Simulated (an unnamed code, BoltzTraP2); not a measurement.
**TiO2 (Rutile): deformation potentials from strained cells**

What does a small strain do to the gap and valleys of TiO2 (Rutile)?

Main program and level: unnamed code; DFT PBEsol, scalar-relativistic, plane waves, PAW.

**Measured values to reproduce.**

“Shallow Valence Band of Rutile GeO2 and P-type Doping” (2020, arxiv:2011.08928) quotes from earlier work for TiO2, rutile (literature value, 1.6 K): band gap (direct gap, E perpendicular to c) 3.03 eV [Literature value quoted in a comparison table; low-temperature optical edge, probably …].

## (1) Set-up

Symmetry: P4_2/mnm, No. 136, tetragonal system. Conventional cell: a = 4.592 Å, b = 4.592 Å, c = 2.957 Å, α = 90.00°, β = 90.00°, γ = 90.00°. Nearest to Ti lie 6 O at 1.95 to 1.98 Å. Nearest to O lie 3 Ti at 1.95 to 1.98 Å. Farther neighbours and most contacts between anions are not listed.

## (2) Run at the given cell

The cell keeps its given size, so that the results do not carry the functional's error in volume. The ions relax in it.

Contents of input.yaml:

```yaml
crystal:
  lattice:
    - [4.5922, 0.0, 0.0]
    - [0.0, 4.5922, 0.0]
    - [0.0, 0.0, 2.9574]
  atoms:
    - { symbol: Ti, position: [0.0, 0.0, 0.0] }
    - { symbol: Ti, position: [0.5, 0.5, 0.5] }
    - { symbol: O, position: [0.30496, 0.30496, 0.0] }
    - { symbol: O, position: [0.19504, 0.80496, 0.5] }
    - { symbol: O, position: [0.69504, 0.69504, 0.0] }
    - { symbol: O, position: [0.80496, 0.19504, 0.5] }
kpoints:
  mp_grid: { grid: [6, 6, 10] }
hamiltonian:
  xc: pbesol
scf:
  occupations: { method: gaussian, width: 0.02 }
output:
  forces: true
  stress: true
  eigenvalues: true
  populations: true
relax:
  adjacent_minimum: "off"
  f_tol: 0.001
  max_steps: 60
```

Launch:

```
$ dft run input.yaml --threads 4 --pin off --max-ram 9216MiB --backend cpu --events-out ev --progress --plain --runs-dir out
```

Numbers of over 12 decimals in the logs are rounded to 6 here.

What it wrote:

```text
[...]
- { symbol: O, position: [0.304718, 0.304718, 0.0] }
    - { symbol: O, position: [0.195282, 0.804718, 0.5] }
    - { symbol: O, position: [0.695282, 0.695282, 0.0] }
    - { symbol: O, position: [0.804718, 0.195282, 0.5] }
--- Löwdin populations: 6 sites ---
  site symbol       q [e]
     0     Ti     10.6574
     1     Ti     10.6574
     2      O      6.6299
     3      O      6.6299
     4      O      6.6299
     5      O      6.6299
  spilling = 0.003451 (of n_electrons = 48.000000)
[key lines of the parts left out:]
SCF converged after 4 iterations
Free energy (F): -7199.603375 eV
Fermi energy:    9.962122 eV
P = ⅓ Tr σ = -1.7801 GPa (-17.801 kbar)
```

Elapsed: 4.7 s, on 4 threads of Arm Neoverse V2, shared host; peak memory 0.42 GiB.

No atom moved by 0.005 Å in the relaxation.

Numbers from this step:

```
free energy                         : -7199.6034 eV
pressure                            : -1.780 GPa
energy per atom                     : -1199.9339 eV
volume per atom                     : 10.39 Å³
VBM k                               : 0, 0, 0
CBM k                               : 0, 0, 0
gap on the ground-state mesh        : 1.854 eV
direct gap on the ground-state mesh : 1.854 eV
```

## (3) Curvature at the band edges

Central differences along 13 directions give the curvature at each extremum. Two step lengths are used, which the caption names.

Contents of input.yaml:

```yaml
crystal:
  lattice:
    - [4.5922, 0.0, 0.0]
    - [0.0, 4.5922, 0.0]
    - [0.0, 0.0, 2.9574]
  atoms:
    - { symbol: Ti, position: [0.0, 0.0, 0.0] }
    - { symbol: Ti, position: [0.5, 0.5, 0.5] }
    - { symbol: O, position: [0.3047181086, 0.3047181086, 0.0] }
    - { symbol: O, position: [0.1952818914, 0.8047181086, 0.5] }
    - { symbol: O, position: [0.6952818914, 0.6952818914, 0.0] }
    - { symbol: O, position: [0.8047181086, 0.1952818914, 0.5] }
kpoints:
  mp_grid: { grid: [6, 6, 10] }
hamiltonian:
  xc: pbesol
scf:
  occupations: { method: gaussian, width: 0.01 }
  n_extra_bands: 12
output:
  eigenvalues: true
  eigenstates:
    kpoints:
      - [0.0, 0.0, 0.0]
      - [0.005846971, 0.0, 0.0]
      - [0.0, 0.005846971, 0.0]
      - [0.0, 0.0, 0.003765479]
      - [0.004134433, 0.004134433, 0.0]
      - [0.004134433, -0.004134433, 0.0]
      - [0.004134433, 0.0, 0.002662595]
      - [0.004134433, 0.0, -0.002662595]
      [... 204 more points cut here ...]
checkpoint:
  read: start.run
  write: ck
  compress: false
  write_wavefunctions: false
  write_every: 100000
```

What it wrote:

```text
Warning: checkpoint.read: basis.xc_grid differs: saved 2, current 1 (points along each axis for each point of the dense box; where the key is left out runs that use forces, runs that use the stress, dielectric runs by a finite field, finite-displacement phonons, runs of phonons.displacement_patterns under a GGA or a meta-GGA, phonons by method: dfpt, dielectric runs by the response, runs on support functions, runs on [...]
[...]
--- Band table (eV; the first three rows and the last of 60) ---
  k-point 0: bands = [... 20 lower, 8.3323, 8.5865, 8.5865, 9.0352, 10.8891, 11.1785, 11.4344, 11.5267, ... 8 higher]
  k-point 1: bands = [... 20 lower, 7.8993, 8.3793, 8.3793, 8.9869, 11.1495, 11.2813, 11.3645, 11.6612, ... 8 higher]
  k-point 2: bands = [... 20 lower, 7.0648, 7.8580, 7.8580, 8.7695, 11.2571, 11.4762, 11.6313, 11.9854, ... 8 higher]
  k-point 59: bands = [... 20 lower, 7.7331, 7.7331, 8.3592, 8.3592, 11.6239, 11.6239, 12.2459, 12.2459, ... 8 higher]
[key lines of the parts left out:]
SCF converged after 2 iterations
Free energy (F): -7199.603392 eV
Fermi energy:    9.962126 eV
```

It took 4.2 s on 4 threads; peak memory 0.46 GiB; 16 s of CPU time.

This step gave:

```
gap                             : 1.854 eV
least direct gap at the extrema : 1.854 eV
```

Principal masses from central differences at 0.008 and 0.03 1/Å; none where several bands meet, where no mass tensor could be fitted or where the gap at the point is too small for a parabola. Band extrema:

```
      band  point    k1    k2    k3  valleys in the zone  degeneracy  E - E_VBM (eV)  direct gap there (eV)  m1 (m_e)  m2 (m_e)  m3 (m_e)  DOS mass of one valley (m_e)  conductivity mass (m_e)  non-parabolicity (1/eV)
conduction      Γ     0     0     0                    1           1           1.854                  1.854     0.549      1.14      1.14                         0.891                    0.837                        -
conduction      R     0  -0.5  -0.5                    2           2           1.885                  2.934         -         -         -                             -                        -                        -
conduction      M  -0.5  -0.5     0                    1           2           1.894                  2.962         -         -         -                             -                        -                        -
   valence      Γ     0     0     0                    1           1               0                  1.854       2.5       2.5      4.27                          2.99                      2.9                        -
```

The refined gap is 1.854 eV, within a few meV of the value on the ground-state mesh.

## (4) Strained cell: uniform, +0.5 %

Uniform scaling of the cell gives the volume potentials and the stiffness against it.

The cell differs from the one that the last finished run ended in (a 4.592 → 4.615 Å, b 4.592 → 4.615 Å, c 2.957 → 2.972 Å).

Contents of input.yaml:

```yaml
crystal:
  lattice:
    - [4.615161, 0.0, 0.0]
    - [0.0, 4.615161, 0.0]
    - [0.0, 0.0, 2.972187]
  atoms:
    - { symbol: Ti, position: [0.0, 0.0, 0.0] }
    - { symbol: Ti, position: [0.5, 0.5, 0.5] }
    - { symbol: O, position: [0.3047181086, 0.3047181086, 0.0] }
    - { symbol: O, position: [0.1952818914, 0.8047181086, 0.5] }
    - { symbol: O, position: [0.6952818914, 0.6952818914, 0.0] }
    - { symbol: O, position: [0.8047181086, 0.1952818914, 0.5] }
kpoints:
  mp_grid: { grid: [6, 6, 8] }
hamiltonian:
  xc: pbesol
scf:
  occupations: { method: gaussian, width: 0.01 }
  n_extra_bands: 9
output:
  forces: true
  stress: true
  eigenvalues: true
  eigenstates:
    kpoints:
      - [0.0, 0.0, 0.0]
      - [0.0, 0.5, 0.5]
      - [0.5, 0.0, 0.5]
      - [0.5, 0.5, 0.0]
      - [0.0, 0.0, 0.0]
  write_potential: true
  volumetric_format: npy
relax:
  adjacent_minimum: "off"
  f_tol: 0.002
  max_steps: 30
```

What it wrote:

```text
[...]
Crystal: 6 atoms, lattice volume = 63.307 Å³
Basis set: ecut = 420 eV, 1217 PW (Γ), exchange–correlation on 64×64×40 points (8 copies of the dense FFT grid, shifted against one another)
Bands: 33, of which v1, the nominal top of the filled ones, is band 24 counted from 1 (23 counted from 0)
Symmetry: 16 space group operations
[...]
--- Relaxed structure (4 steps of the walk, 4 accepted, 0 SCFs on fresh bases) ---
  F+E_penalty+E_count = -7199.58325774 eV   max|allowed force component| = 3.110e-4 eV/Å
  atoms:
    - { symbol: Ti, position: [0, 0, 0] }
    - { symbol: Ti, position: [0.500000, 0.500000, 0.5] }
    - { symbol: O, position: [0.305298, 0.305298, 0] }
    - { symbol: O, position: [0.194702, 0.805298, 0.5] }
    - { symbol: O, position: [0.694702, 0.694702, 0] }
    - { symbol: O, position: [0.805298, 0.194702, 0.5] }
[key lines of the parts left out:]
SCF converged after 4 iterations
Free energy (F): -7199.583258 eV
Fermi energy:    9.726119 eV
P = ⅓ Tr σ = -5.0457 GPa (-50.457 kbar)
```

The job ended after 4.6 s (4 threads; peak memory 0.42 GiB; 17 s of CPU time).

Hardly anything moved in the relaxation; the energy changed by under 0.2 meV an atom.

From the run's Fermi level; bands 1 to 24 are filled. Levels at the listed points:

```
 k1   k2   k3  band 22 (eV)  band 23 (eV)  band 24 (eV)  band 25 (eV)  band 26 (eV)  band 27 (eV)
  0    0    0        -1.355        -1.355       -0.9199        0.9199         1.214         1.456
  0  0.5  0.5        -2.959         -1.94         -1.94         0.945         0.945         2.212
0.5    0  0.5        -2.959         -1.94         -1.94         0.945         0.945         2.212
0.5  0.5    0        -2.221        -1.965        -1.965         0.961         0.961         1.556
  0    0    0        -1.355        -1.355       -0.9199        0.9199         1.214         1.456
```

The pressure is -5.05 GPa.

## (5) Strained cell: uniform, -0.5 %

The same strain reversed: the difference of the two runs gives the linear term.

The cell differs from the one that the last finished run ended in (a 4.615 → 4.569 Å, b 4.615 → 4.569 Å, c 2.972 → 2.943 Å).

input.yaml, as its differences from that of step 4:

```diff
@@ -2,5 +2,5 @@
   lattice:
-    - [4.615161, 0.0, 0.0]
-    - [0.0, 4.615161, 0.0]
-    - [0.0, 0.0, 2.972187]
+    - [4.569239, 0.0, 0.0]
+    - [0.0, 4.569239, 0.0]
+    - [0.0, 0.0, 2.942613]
   atoms:
```

What it wrote:

```text
[...]
Crystal: 6 atoms, lattice volume = 61.436 Å³
Basis set: ecut = 420 eV, 1177 PW (Γ), exchange–correlation on 64×64×40 points (8 copies of the dense FFT grid, shifted against one another)
Bands: 33, of which v1, the nominal top of the filled ones, is band 24 counted from 1 (23 counted from 0)
Symmetry: 16 space group operations
[...]
--- Relaxed structure (4 steps of the walk, 4 accepted, 0 SCFs on fresh bases) ---
  F+E_penalty+E_count = -7199.60366911 eV   max|allowed force component| = 1.448e-4 eV/Å
  atoms:
    - { symbol: Ti, position: [0, 0, 0.0] }
    - { symbol: Ti, position: [0.5, 0.5, 0.500000] }
    - { symbol: O, position: [0.304177, 0.304177, 0.0] }
    - { symbol: O, position: [0.195823, 0.804177, 0.500000] }
    - { symbol: O, position: [0.695823, 0.695823, 0.0] }
    - { symbol: O, position: [0.804177, 0.195823, 0.500000] }
[key lines of the parts left out:]
SCF converged after 4 iterations
Free energy (F): -7199.603669 eV
Fermi energy:    10.202346 eV
P = ⅓ Tr σ = 1.7437 GPa (17.437 kbar)
```

Elapsed: 4.6 s, on 4 threads; peak memory 0.41 GiB; 17 s of CPU time.

Hardly anything moved in the relaxation; the energy changed by under 0.2 meV an atom.

From the run's Fermi level; bands 1 to 24 are filled. Levels at the listed points:

```
 k1   k2   k3  band 22 (eV)  band 23 (eV)  band 24 (eV)  band 25 (eV)  band 26 (eV)  band 27 (eV)
  0    0    0        -1.396        -1.396       -0.9345        0.9345         1.221          1.49
  0  0.5  0.5        -3.038        -2.013        -2.013        0.9715        0.9715         2.326
0.5    0  0.5        -3.038        -2.013        -2.013        0.9715        0.9715         2.326
0.5  0.5    0        -2.262        -2.025        -2.025        0.9736        0.9736         1.619
  0    0    0        -1.396        -1.396       -0.9345        0.9345         1.221          1.49
```

The pressure is 1.74 GPa.

## (6) Strained cell: along x, +0.5 %

A stretch along x gives the potentials and stresses for that axis.

The cell differs from the one that the last finished run ended in (a 4.569 → 4.615 Å, b 4.569 → 4.592 Å, c 2.943 → 2.957 Å).

input.yaml, as its differences from that of step 5:

```diff
@@ -2,5 +2,5 @@
   lattice:
-    - [4.569239, 0.0, 0.0]
-    - [0.0, 4.569239, 0.0]
-    - [0.0, 0.0, 2.942613]
+    - [4.615161, 0.0, 0.0]
+    - [0.0, 4.5922, 0.0]
+    - [0.0, 0.0, 2.9574]
   atoms:
```

What it wrote:

```text
[...]
Crystal: 6 atoms, lattice volume = 62.678 Å³
Basis set: ecut = 420 eV, 1217 PW (Γ), exchange–correlation on 64×64×40 points (8 copies of the dense FFT grid, shifted against one another)
Bands: 33, of which v1, the nominal top of the filled ones, is band 24 counted from 1 (23 counted from 0)
Symmetry: 8 space group operations
[...]
--- Relaxed structure (3 steps of the walk, 3 accepted, 0 SCFs on fresh bases) ---
  F+E_penalty+E_count = -7199.60000153 eV   max|allowed force component| = 6.475e-5 eV/Å
  atoms:
    - { symbol: Ti, position: [0.0, 0.0, 0.0] }
    - { symbol: Ti, position: [0.5, 0.5, 0.5] }
    - { symbol: O, position: [0.305868, 0.303930, 0.0] }
    - { symbol: O, position: [0.194132, 0.803930, 0.5] }
    - { symbol: O, position: [0.694132, 0.696070, 0.0] }
    - { symbol: O, position: [0.805868, 0.196070, 0.5] }
[key lines of the parts left out:]
SCF converged after 6 iterations
Free energy (F): -7199.600002 eV
Fermi energy:    9.876426 eV
P = ⅓ Tr σ = -2.7949 GPa (-27.949 kbar)
```

Wall time 5.7 s (4 threads); peak memory 0.45 GiB; 21 s of CPU time.

The steps of the relaxation:

```
step  energy less that of the first step (eV)  largest force component (eV/Å)
   1                                   0.0000                          0.0225
   2                                  -0.0001                          0.0141
   3                                  -0.0002                          0.0001
```

The run keeps the 8 symmetry operations that it works with, so distortions that break them were not tested.

The relaxed structure:

```cif
data_structure
_symmetry_space_group_name_H-M 'P 1'
_symmetry_Int_Tables_number 1
_cell_length_a 4.6152
_cell_length_b 4.5922
_cell_length_c 2.9574
_cell_angle_alpha 90.000
_cell_angle_beta 90.000
_cell_angle_gamma 90.000
_cell_volume 62.68
loop_
_atom_site_label
_atom_site_type_symbol
_atom_site_fract_x
_atom_site_fract_y
_atom_site_fract_z
_atom_site_occupancy
Ti1 Ti 0.00000 0.00000 0.00000 1
Ti2 Ti 0.50000 0.50000 0.50000 1
O3 O 0.30587 0.30393 0.00000 1
O4 O 0.19413 0.80393 0.50000 1
O5 O 0.69413 0.69607 0.00000 1
O6 O 0.80587 0.19607 0.50000 1
```

From the run's Fermi level; bands 1 to 24 are filled. Levels at the listed points:

```
 k1   k2   k3  band 22 (eV)  band 23 (eV)  band 24 (eV)  band 25 (eV)  band 26 (eV)  band 27 (eV)
  0    0    0        -1.377         -1.36       -0.9271        0.9271         1.214          1.48
  0  0.5  0.5        -2.986        -1.944        -1.944        0.9639        0.9639         2.272
0.5    0  0.5        -2.983         -1.98         -1.98        0.9518        0.9518         2.272
0.5  0.5    0        -2.221        -1.986        -1.986        0.9653        0.9653         1.588
  0    0    0        -1.377         -1.36       -0.9271        0.9271         1.214          1.48
```

First to last step the energy falls by 0.000 eV; the largest move, 0.006 Å, is that of O6 and 3 other atoms alike.

## (7) Strained cell: along x, -0.5 %

The same strain reversed: the difference of the two runs gives the linear term.

The cell differs from the one that the last finished run ended in (a 4.615 → 4.569 Å).

input.yaml, as its differences from that of step 6:

```diff
@@ -2,3 +2,3 @@
   lattice:
-    - [4.615161, 0.0, 0.0]
+    - [4.569239, 0.0, 0.0]
     - [0.0, 4.5922, 0.0]
```

What it wrote:

```text
[...]
Crystal: 6 atoms, lattice volume = 62.055 Å³
Basis set: ecut = 420 eV, 1205 PW (Γ), exchange–correlation on 64×64×40 points (8 copies of the dense FFT grid, shifted against one another)
Bands: 33, of which v1, the nominal top of the filled ones, is band 24 counted from 1 (23 counted from 0)
Symmetry: 8 space group operations
[...]
--- Relaxed structure (3 steps of the walk, 3 accepted, 0 SCFs on fresh bases) ---
  F+E_penalty+E_count = -7199.60414825 eV   max|allowed force component| = 8.525e-5 eV/Å
  atoms:
    - { symbol: Ti, position: [0, 0, 0.0] }
    - { symbol: Ti, position: [0.5, 0.5, 0.500000] }
    - { symbol: O, position: [0.303446, 0.305637, 0.0] }
    - { symbol: O, position: [0.196554, 0.805637, 0.500000] }
    - { symbol: O, position: [0.696554, 0.694363, 0.0] }
    - { symbol: O, position: [0.803446, 0.194363, 0.500000] }
[key lines of the parts left out:]
SCF converged after 6 iterations
Free energy (F): -7199.604148 eV
Fermi energy:    10.047977 eV
P = ⅓ Tr σ = -0.7382 GPa (-7.382 kbar)
```

Run time: 5.5 s. Hardware: 4 threads; peak memory 0.45 GiB; 21 s of CPU time.

Relaxation path:

```
step  energy less that of the first step (eV)  largest force component (eV/Å)
   1                                   0.0000                          0.0219
   2                                  -0.0001                          0.0138
   3                                  -0.0002                          0.0001
```

Forces are held to the 8 operations that the run works with; a distortion that breaks them can't arise in this run.

The relaxed structure:

```
Ti O
1.0
     4.56924    0.00000    0.00000
     0.00000    4.59220    0.00000
     0.00000    0.00000    2.95740
Ti O
2 4
Cartesian
  0.0000 0.0000 0.0000
  2.2846 2.2961 1.4787
  1.3865 1.4035 0.0000
  0.8981 3.6996 1.4787
  3.1827 3.1887 0.0000
  3.6711 0.8926 1.4787
```

From the run's Fermi level; bands 1 to 24 are filled. Levels at the listed points:

```
 k1   k2   k3  band 22 (eV)  band 23 (eV)  band 24 (eV)  band 25 (eV)  band 26 (eV)  band 27 (eV)
  0    0    0         -1.39        -1.373       -0.9282        0.9282          1.22         1.466
  0  0.5  0.5        -3.008        -2.008        -2.008        0.9525        0.9525         2.265
0.5    0  0.5        -3.014        -1.971        -1.971        0.9659        0.9659         2.265
0.5  0.5    0        -2.261        -2.003        -2.003        0.9694        0.9694         1.587
  0    0    0         -1.39        -1.373       -0.9282        0.9282          1.22         1.466
```

## (8) Strained cell: along z, +0.5 %

A stretch along z gives the potentials and stresses for that axis.

The cell differs from the one that the last finished run ended in (a 4.569 → 4.592 Å, c 2.957 → 2.972 Å).

input.yaml, as its differences from that of step 7:

```diff
@@ -2,5 +2,5 @@
   lattice:
-    - [4.569239, 0.0, 0.0]
+    - [4.5922, 0.0, 0.0]
     - [0.0, 4.5922, 0.0]
-    - [0.0, 0.0, 2.9574]
+    - [0.0, 0.0, 2.972187]
   atoms:
```

What it wrote:

```text
[...]
Crystal: 6 atoms, lattice volume = 62.678 Å³
Basis set: ecut = 420 eV, 1217 PW (Γ), exchange–correlation on 64×64×40 points (8 copies of the dense FFT grid, shifted against one another)
Bands: 33, of which v1, the nominal top of the filled ones, is band 24 counted from 1 (23 counted from 0)
Symmetry: 16 space group operations
[...]
--- Relaxed structure (4 steps of the walk, 4 accepted, 0 SCFs on fresh bases) ---
  F+E_penalty+E_count = -7199.59492924 eV   max|allowed force component| = 9.519e-5 eV/Å
  atoms:
    - { symbol: Ti, position: [0, 0, 0.0] }
    - { symbol: Ti, position: [0.5, 0.5, 0.5] }
    - { symbol: O, position: [0.304914, 0.304914, 0.0] }
    - { symbol: O, position: [0.195086, 0.804914, 0.5] }
    - { symbol: O, position: [0.695086, 0.695086, 0.0] }
    - { symbol: O, position: [0.804914, 0.195086, 0.5] }
[key lines of the parts left out:]
SCF converged after 3 iterations
Free energy (F): -7199.594929 eV
Fermi energy:    9.895651 eV
P = ⅓ Tr σ = -3.0971 GPa (-30.971 kbar)
```

The job ended after 4.5 s (4 threads; peak memory 0.41 GiB).

From the run's Fermi level; bands 1 to 24 are filled. Levels at the listed points:

```
 k1   k2   k3  band 22 (eV)  band 23 (eV)  band 24 (eV)  band 25 (eV)  band 26 (eV)  band 27 (eV)
  0    0    0        -1.367        -1.367       -0.9204        0.9204         1.218         1.442
  0  0.5  0.5        -2.985        -1.968        -1.968        0.9463        0.9463         2.205
0.5    0  0.5        -2.985        -1.968        -1.968        0.9463        0.9463         2.205
0.5  0.5    0        -2.261        -1.982        -1.982        0.9643        0.9643         1.555
  0    0    0        -1.367        -1.367       -0.9204        0.9204         1.218         1.442
```

[end of part 1 of 2]

[Launcher and loader lines and one remark on files are left out of these logs.]

[Logs are printed without paths, hosts, clocks, repeated set-up lines and the standing remarks that a program may print on its own settings, such as how far it seeks lower states.]

[Hosts, paths, dates, database ids (printed as entryN), source tags and the programs' standing remarks are cut or masked in the printed files.]
